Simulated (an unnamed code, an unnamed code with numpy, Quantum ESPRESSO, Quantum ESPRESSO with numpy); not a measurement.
## CdSe: band edges in two programs

How far can the band-edge numbers of CdSe be trusted? Compute them twice, with different programs.

Method: DFT LDA, scalar-relativistic, plane waves, GBRV ultrasoft pseudopotentials, in the first sound run; inputs show where later runs differ, in Quantum ESPRESSO 7.5 and the unnamed code.

Report form: the programs' logs are mostly left out.

## 1. Set-up

Symmetry: F-43m, No. 216, cubic system. Conventional cell: a = 6.015 Å, b = 6.015 Å, c = 6.015 Å, α = 90.00°, β = 90.00°, γ = 90.00°. Cd has 4 Se at 2.60 Å nearest. Se has 4 Cd at 2.60 Å nearest. Farther neighbours and most contacts between anions are not listed.

## 2. Ground state, Quantum ESPRESSO

The self-consistent density of the unstrained cell, on which its band runs build.

The input, scf.in:

```
&CONTROL
  calculation = 'scf'
  prefix      = 'x'
  outdir      = './tmp'
  pseudo_dir  = './pseudo'
  tprnfor     = .true.
  tstress     = .true.
/
&SYSTEM
  ibrav       = 0
  nat         = 2
  ntyp        = 2
  ecutwfc     = 40.0
  ecutrho     = 240.0
  occupations = 'smearing'
  smearing    = 'gaussian'
  degauss     = 0.002
/
&ELECTRONS
  conv_thr         = 1.0d-12
  mixing_beta      = 0.7
  electron_maxstep = 100
/
ATOMIC_SPECIES
 Cd    112.4140  Cd.upf
 Se     78.9710  Se.upf
CELL_PARAMETERS angstrom
     0.000000000    3.007511480    3.007511480
     3.007511480    0.000000000    3.007511480
     3.007511480    3.007511480    0.000000000
ATOMIC_POSITIONS crystal
 Cd     0.000000000   0.000000000   0.000000000
 Se     0.750000000   0.750000000   0.750000000
K_POINTS automatic
 10 10 10 0 0 0
```

On the command line:

```bash
> OMP_NUM_THREADS=1 mpirun -n 4 pw.x -nk 4 -in scf.in > scf.out
```

This step gave:

| Quantity | Value |
| --- | --- |
| free energy | -2146.7945 eV |
| energy per atom | -1073.3972 eV |
| volume per atom | 27.20 Å³ |
| pressure | -0.1400 GPa |
| gap on the ground-state mesh | 0.3647 eV |

At this level the gap is 0.36 eV on the k-mesh of the self-consistent run, which can miss the band edges.

## 3. Bands over the whole zone, Quantum ESPRESSO

A mesh of 20×20×20 points at fixed density shows where the extrema lie and feeds the interpolation.

nscf.in, as its differences from scf.in of step 2:

```diff
@@ -1,3 +1,4 @@
 &CONTROL
-  calculation = 'scf'
+  verbosity = 'high'
+  calculation = 'nscf'
   prefix      = 'x'
@@ -5,6 +6,5 @@
   pseudo_dir  = './pseudo'
-  tprnfor     = .true.
-  tstress     = .true.
 /
 &SYSTEM
+  nbnd = 17
   ibrav       = 0
@@ -19,2 +19,4 @@
 &ELECTRONS
+  diago_full_acc = .true.
+  diago_thr_init = 1.0d-9
   conv_thr         = 1.0d-12
@@ -34,2 +36,2 @@
 K_POINTS automatic
- 10 10 10 0 0 0
+ 20 20 20 0 0 0
```

On the command line:

```bash
> OMP_NUM_THREADS=1 mpirun -n 4 pw.x -nk 4 -in nscf.in > nscf.out
```

This step gave:

```
gap on the band mesh : 0.3646 eV
```

## 4. Effective masses, Quantum ESPRESSO

Central differences along 13 directions give the curvature at each extremum. Two step lengths are used, which the caption names.

bands.in, as its differences from nscf.in of step 3:

```diff
@@ -2,3 +2,3 @@
   verbosity = 'high'
-  calculation = 'nscf'
+  calculation = 'bands'
   prefix      = 'x'
@@ -35,3 +35,12 @@
  Se     0.750000000   0.750000000   0.750000000
-K_POINTS automatic
- 20 20 20 0 0 0
+K_POINTS crystal
+ 106
+   0.000000000  0.000000000  0.000000000 1
+   0.000000000  0.003829283  0.003829283 1
+   0.003829283  0.000000000  0.003829283 1
+   0.003829283  0.003829283  0.000000000 1
+   0.002707712  0.002707712  0.005415423 1
+  -0.002707712  0.002707712  0.000000000 1
+   0.002707712  0.005415423  0.002707712 1
+  -0.002707712  0.000000000  0.002707712 1
+      [... 98 more points cut here ...]
```

On the command line:

```bash
> OMP_NUM_THREADS=1 mpirun -n 4 pw.x -nk 4 -in bands.in > bands.out
```

Numbers from this step:

- gap: 0.3646 eV
- least direct gap at the extrema: 0.3646 eV

Principal masses from central differences at 0.008 and 0.03 1/Å; none where several bands meet, where no mass tensor could be fitted or where the gap at the point is too small for a parabola; 0.04 and 0.08 1/Å away from Γ, extrapolated to zero step, since the plane-wave count jumps with k. Band extrema:

```
      band  point  k1  k2  k3  valleys in the zone  degeneracy  E - E_VBM (eV)  direct gap there (eV)  m1 (m_e)  m2 (m_e)  m3 (m_e)  DOS mass of one valley (m_e)  conductivity mass (m_e)  non-parabolicity (1/eV)
conduction      Γ   0   0   0                    1           1          0.3646                 0.3646    0.0367    0.0367    0.0367                        0.0367                   0.0367                      2.5
   valence      Γ   0   0   0                    1           3               0                 0.3646         -         -         -                             -                        -                        -
```

Cartesian directions of the cell. Directional masses, by row:

```
      band  point  branch from the edge  offset from the edge (eV)  m along 100 (m_e)  m along 010 (m_e)  m along 001 (m_e)  m along 110 (m_e)  m along 101 (m_e)  m along 011 (m_e)  m along 111 (m_e)
conduction      Γ                     1                          0             0.0367             0.0367             0.0367             0.0368             0.0368             0.0368             0.0368
   valence      Γ                     1                          0               0.58               0.58               0.58               2.72               2.72               2.72               1.26
   valence      Γ                     2                          0               0.58               0.58               0.58              0.582              0.582              0.582               1.26
   valence      Γ                     3                          0             0.0372             0.0372             0.0372             0.0355             0.0355             0.0355              0.035
```

The refined gap is 0.365 eV, within a few meV of the value on the ground-state mesh. The valence top is threefold here, which spin–orbit coupling would split.

## 5. Transport from the interpolated bands, Quantum ESPRESSO

The bands are interpolated by star functions and summed on a fine mesh. With rigid bands and one relaxation time τ, the Seebeck coefficient is free of τ and the conductivities scale with it.

This step: DFT LDA, scalar-relativistic, plane waves, GBRV ultrasoft pseudopotentials (Quantum ESPRESSO with numpy post-processing).

Numbers from this step:

- hole density-of-states mass at 300 K: 1.79 m_e, all valleys
- electron density-of-states mass at 300 K: 0.0543 m_e, all valleys; rough where light
- gap used: 0.3646 eV

Mean of the diagonal. The Seebeck coefficient by n-type doping:

```
n-type doping (cm^-3)  300 K (μV/K)  600 K (μV/K)  900 K (μV/K)
               1.0e17             -          -214          -127
               1.0e18             -          -203          -141
               3.0e18             -             -          -148
               1.0e19             -         -81.3          -116
               3.0e19         -24.6         -49.6         -75.8
               1.0e20         -17.5         -34.7           -52
               3.0e20         -12.5         -24.9             -
               1.0e21             -             -             -
```

Mean of the diagonal. Seebeck coefficient against p-type doping:

```
p-type doping (cm^-3)  300 K (μV/K)  600 K (μV/K)  900 K (μV/K)
               1.0e17           752          -189          -123
               1.0e18           581          92.5         -99.3
               3.0e18           486           421         -20.6
               1.0e19           383           451           246
               3.0e19           290           371           377
               1.0e20           192           271           318
               3.0e20           112           183           232
               1.0e21          54.7           103           143
```

The hot, lightly doped rows show conduction by both carriers. Its onset is set by the gap, which a semilocal level does not get right.

Settings: bands on 20×20×20 points, 1607 star functions (5 a point), sums on 120×120×120; no shift of the gap.

## 6. Deformation potentials, Quantum ESPRESSO

Levels of different cells share no zero. Differences between bands need none; single edges are taken against the potential at the nuclei.

This step gave:

| Property | Result |
| --- | --- |
| bulk modulus | 58.3 GPa |
| conduction volume potential | -3.959 eV, from the electrostatic potential at the nuclei |
| valence volume potential | -2.04 eV, from the electrostatic potential at the nuclei |
| C11 | 70.4 GPa |
| C12 | 52 GPa |
| C44 | 23.8 GPa |
| shear deformation potential b | -1.113 eV (Bir-Pikus, valence band at Γ) |
| shear deformation potential d | -2.595 eV (Bir-Pikus, valence band at Γ) |
| effective acoustic potentials | 3.96, 5.02 eV, electrons and holes, as the scattering model takes them: the volume part, with a shear part where a uniaxial potential or b and d were obtained; below cubic symmetry the r.m.s. over the strain directions that were run, each counted once |
| volume deformation potential of the gap | -1.919 eV, dE_gap/dlnV |
| pressure coefficient of the gap | 32.9 meV/GPa |

Central differences at +-0.01; hydro per unit volume strain; trig: xy = yz = xz; mean over a degenerate set; potential at the nuclei: smooth potential under a Gaussian of 0.2 Å, mean over atoms; neither reference gives absolute potentials. Deformation, by row:

```
strain        band  point  kx (Å⁻¹)  ky (Å⁻¹)  kz (Å⁻¹)  dE/d(strain), from the electrostatic potential at the nuclei (eV)  the same from the deepest semicore band (eV)  lowest branch less the mean (eV)  highest branch less the mean (eV)
 hydro  conduction      Γ         0         0         0                                                             -3.959                                             -                                 -                                  -
 hydro     valence      Γ         0         0         0                                                              -2.04                                             -                                 0                                  0
    zz  conduction      Γ         0         0         0                                                             -3.957                                             -                                 -                                  -
    zz     valence      Γ         0         0         0                                                             -2.038                                             -                            -2.226                              1.113
  trig  conduction      Γ         0         0         0                                                             -0.229                                             -                                 -                                  -
  trig     valence      Γ         0         0         0                                                              0.075                                             -                            -8.989                              4.494
```

One per cent more volume, by uniform scaling, moves the gap of 0.36 eV by -19 meV.

## 7. Bands over the whole zone, the unnamed code

This step: DFT LDA, scalar-relativistic, plane waves, PAW; PAW set soft_1 (unnamed code).

The input, input.yaml:

```yaml
crystal:
  lattice:
    - [0.0, 3.00751148, 3.00751148]
    - [3.00751148, 0.0, 3.00751148]
    - [3.00751148, 3.00751148, 0.0]
  atoms:
    - { symbol: Cd, position: [0.0, 0.0, 0.0] }
    - { symbol: Se, position: [0.75, 0.75, 0.75] }
kpoints:
  mp_grid: { grid: [10, 10, 10] }
  band_path:
    path:
      - [[0.0, 0.0, 0.0], [-0.5, -0.5, 0.0], [-0.375, -0.375, 0.25]]
      - [[-0.375, 0.0, 0.375], [0.0, 0.0, 0.0], [0.0, 0.0, 0.5], [-0.5, -0.25, 0.25], [-0.5, -0.5, 0.0]]
    npoints: 8
hamiltonian:
  xc: lda
  pseudopotentials: { kind: paw, paw: { folder: soft_1 }, xc_functional: pbe }
scf:
  occupations: { method: gaussian, width: 0.01 }
  n_extra_bands: 8
output:
  eigenvalues: true
  boltztrap: { nscf_kmesh: [20, 20, 20] }
checkpoint:
  read: start.run
  write: ck
  compress: false
  write_wavefunctions: false
  write_every: 100000
```

On the command line:

```bash
> dft run input.yaml --threads 4 --pin off --max-ram 9216MiB --backend cpu --events-out ev --progress --plain --runs-dir out
```

Wall time 8.2 s (4 threads); peak memory 0.5 GiB.

This step gave:

```yaml
free_energy: -13502.3023 eV
energy_per_atom: -6751.1511 eV
volume_per_atom: 27.20 Å³/atom
gap_on_the_ground_state_mesh: 0.3986 eV
direct_gap_on_the_ground_state_mesh: 0.3986 eV
```

Electronic bands along the path, in eV, zero at the Fermi level of the run; v1 is the highest filled band, c1 the lowest empty one:

```
    point     v3     v2     v1    c1    c2
        Γ  -0.20  -0.20  -0.20  0.20  5.61
  halfway  -2.91  -1.32  -1.32  2.98  3.84
        X  -4.52  -2.20  -2.20  2.69  3.44
  halfway  -4.50  -2.50  -2.10  2.98  3.83
        U  -4.46  -2.92  -1.84  3.33  4.89
jump to K  -4.46  -2.92  -1.84  3.33  4.89
  halfway  -3.31  -1.72  -0.66  2.88  5.35
        Γ  -0.20  -0.20  -0.20  0.20  5.61
  halfway  -3.03  -0.64  -0.64  1.95  5.63
        L  -4.87  -1.01  -1.01  2.02  6.14
  halfway  -4.61  -2.34  -1.52  3.58  5.08
        W  -4.43  -2.60  -2.59  4.84  4.86
  halfway  -4.48  -2.41  -2.40  3.46  4.03
        X  -4.52  -2.20  -2.20  2.69  3.44
```

On this path the gap is direct, 0.40 eV, with the valence top at Γ and the conduction bottom at Γ.

## 8. Effective masses, the unnamed code

input.yaml, the sections that differ from step 7:

```yaml
kpoints:
  mp_grid: { grid: [10, 10, 10] }
output:
  eigenvalues: true
  eigenstates:
    kpoints:
      - [0.0, 0.0, 0.0]
      - [0.0, 0.003829283, 0.003829283]
      - [0.003829283, 0.0, 0.003829283]
      - [0.003829283, 0.003829283, 0.0]
      - [0.002707712, 0.002707712, 0.005415423]
      - [-0.002707712, 0.002707712, 0.0]
      - [0.002707712, 0.005415423, 0.002707712]
      - [-0.002707712, 0.0, 0.002707712]
      [... 98 more points cut here ...]
# crystal, hamiltonian, scf, checkpoint: as in step 7
```

Wall time 4.1 s (4 threads); peak memory 0.45 GiB; 15 s of CPU time.

This step gave:

```
gap                             : 0.3986 eV
least direct gap at the extrema : 0.3986 eV
```

Principal masses from central differences at 0.008 and 0.03 1/Å; none where several bands meet, where no mass tensor could be fitted or where the gap at the point is too small for a parabola. Band extrema:

```
      band  point  k1  k2  k3  valleys in the zone  degeneracy  E - E_VBM (eV)  direct gap there (eV)  m1 (m_e)  m2 (m_e)  m3 (m_e)  DOS mass of one valley (m_e)  conductivity mass (m_e)  non-parabolicity (1/eV)
conduction      Γ   0   0   0                    1           1          0.3986                 0.3986    0.0399    0.0399    0.0399                        0.0399                   0.0399                      2.3
   valence      Γ   0   0   0                    1           3               0                 0.3986         -         -         -                             -                        -                        -
```

Cartesian directions of the cell. Directional masses, by row:

```
      band  point  branch from the edge  offset from the edge (eV)  m along 100 (m_e)  m along 010 (m_e)  m along 001 (m_e)  m along 110 (m_e)  m along 101 (m_e)  m along 011 (m_e)  m along 111 (m_e)
conduction      Γ                     1                          0             0.0398             0.0398             0.0398             0.0399             0.0399             0.0399             0.0399
   valence      Γ                     1                          0              0.627              0.627              0.627                2.9                2.9                2.9               1.31
   valence      Γ                     2                          0              0.627              0.627              0.627              0.626              0.626              0.626               1.31
   valence      Γ                     3                          0             0.0407             0.0407             0.0407             0.0387             0.0387             0.0387             0.0381
```

The refined gap is 0.399 eV, within a few meV of the value on the ground-state mesh. The valence top is threefold here, which spin–orbit coupling would split.

## 9. Transport from the interpolated bands, the unnamed code

This step: DFT LDA, scalar-relativistic, plane waves, PAW; PAW set soft_1 (unnamed code with numpy post-processing).

Numbers from this step:

```
hole density-of-states mass at 300 K     : 1.84 m_e, all valleys
electron density-of-states mass at 300 K : 0.056 m_e, all valleys; rough where light
gap used                                 : 0.3986 eV
```

Mean of the diagonal. Seebeck coefficient against n-type doping:

```
n-type doping (cm^-3)  300 K (μV/K)  600 K (μV/K)  900 K (μV/K)
               1.0e17             -          -238          -140
               1.0e18             -          -214          -156
               3.0e18             -             -          -160
               1.0e19             -           -84          -120
               3.0e19         -25.5           -51         -77.6
               1.0e20         -17.5         -34.8         -52.3
               3.0e20         -12.7         -24.9             -
               1.0e21             -             -             -
```

Mean of the diagonal. The Seebeck coefficient by p-type doping:

```
p-type doping (cm^-3)  300 K (μV/K)  600 K (μV/K)  900 K (μV/K)
               1.0e17           774          -202          -135
               1.0e18           584           198          -104
               3.0e18           489           478          -1.8
               1.0e19           386           460           295
               3.0e19           293           374           392
               1.0e20           194           274           322
               3.0e20           114           186           234
               1.0e21            56           105           146
```

The hot, lightly doped rows show conduction by both carriers. Its onset is set by the gap, which a semilocal level does not get right.

Settings: bands on 20×20×20 points, 1607 star functions (5 a point), sums on 120×120×120; no shift of the gap.

The thermal density-of-states mass of electrons, 0.056 mₑ, differs from 0.040 mₑ from the curvature and the valley count: the sum on the mesh is rough for so light a band.

[end of part 1 of 2]

[Launcher and loader lines and one remark on files are left out of these logs.]

[Logs are printed without paths, hosts, clocks, repeated set-up lines and the standing remarks that a program may print on its own settings, such as how far it seeks lower states.]

[Hosts, paths, dates, database ids (printed as entryN), source tags and the programs' standing remarks are cut or masked in the printed files.]
